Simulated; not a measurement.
Records of electronic-structure calculations. Some values are withheld and marked by numbers in brackets.

**Bands by layer and vacuum level of monolayer InSe, strain -1 %**

The cell holds 4 atoms: 2 Se and 2 In. Its edges and angles: a = 3.960 Å, b = 3.960 Å, c = 20.358 Å, α = 90.0°, β = 90.0°, γ = 120.0°. It derives from InSe. How the cell was made: sheets cut from a layered crystal; 1 sheet; biaxial strain (%): -1.; then relaxed. Regions: L1, 1 atom (1 Se); L2, 1 atom (1 In); L3, 1 atom (1 In); rest, 1 atom (1 Se). Vacuum lies along c.

```xyz
4
Lattice="3.9600 0.0000 0.0000 -1.9800 3.4295 0.0000 0.0000 0.0000 20.3577" Properties=species:S:1:pos:R:3
Se    0.0000    2.2863   12.8495
In    1.9800    1.1432   11.5544
In    1.9800    1.1432    8.8050
Se    0.0000    2.2863    7.5099
```

```yaml
method: DFT, PBEsol, plane-wave PAW, scalar-relativistic; PAW set soft_1
program: unnamed code
settings_of_one_run: cutoff 420 eV, 12×12×1 k-mesh, Fermi-Dirac occupations, smearing width 0.02 eV, photon energies (21.2, 40.8, 250, 1486.7, 5950) eV, gaussian fwhm 0.3 eV, lorentzian fwhm at zero 0.2 eV, lorentzian slope 0.05 eV per eV, sample temperature 77 K, light unpolarised, analyser angle 60 deg from the beam (unpolarised) or the polarisation (linear), emission gaussian fwhm 0.3 eV, emission angle 75 deg from the normal, DOS method Gaussian, spectral half width 0.05 eV, supercell matrix ([1, 0, 0], [0, 1, 0], [0, 0, 1]), primitive lattice ([3.96, 0.0, 0.0], [-1.98, 3.429461, 0.0], [0.0, 0.0, 20.357712]) Å, paw, PAW set soft 1
cost: 2 runs, 15 s in all on 4 threads of Intel Xeon Platinum 8488C (Sapphire Rapids), shared host (the runs of this entry)
notes: The program’s warnings: structure snapped to symmetry and xc potential rough in thin density. Spin–orbit coupling is left out, which matters for the heavy atoms here. The affinity uses the Kohn–Sham gap, which is too small, so the true affinity is lower and the true ionisation potential usually higher.
ionisation_potential: [1]
electron_affinity_kohn_sham: [2]
```

**Question.** What are the withheld values?

[1] ionisation potential (InSe): 6.05 eV. The valence top of monolayer InSe, strain -1 % lies 6.05 eV below the vacuum and the lowest empty level 4.24 eV.
[2] electron affinity (Kohn–Sham) (InSe): 4.24 eV. The valence top of monolayer InSe, strain -1 % lies 6.05 eV below the vacuum and the lowest empty level 4.24 eV.

[Logs are printed without paths, hosts, clocks, repeated set-up lines and the standing remarks that a program may print on its own settings, such as how far it seeks lower states.]

[Hosts, paths, dates, database ids (printed as entryN), source tags and the programs' standing remarks are cut or masked in the printed files.]

[Maps of the electrostatic potential energy from the program leave out the sawtooth potential of an applied field or a dipole correction, so their vacuum need not be flat; work functions include it.]
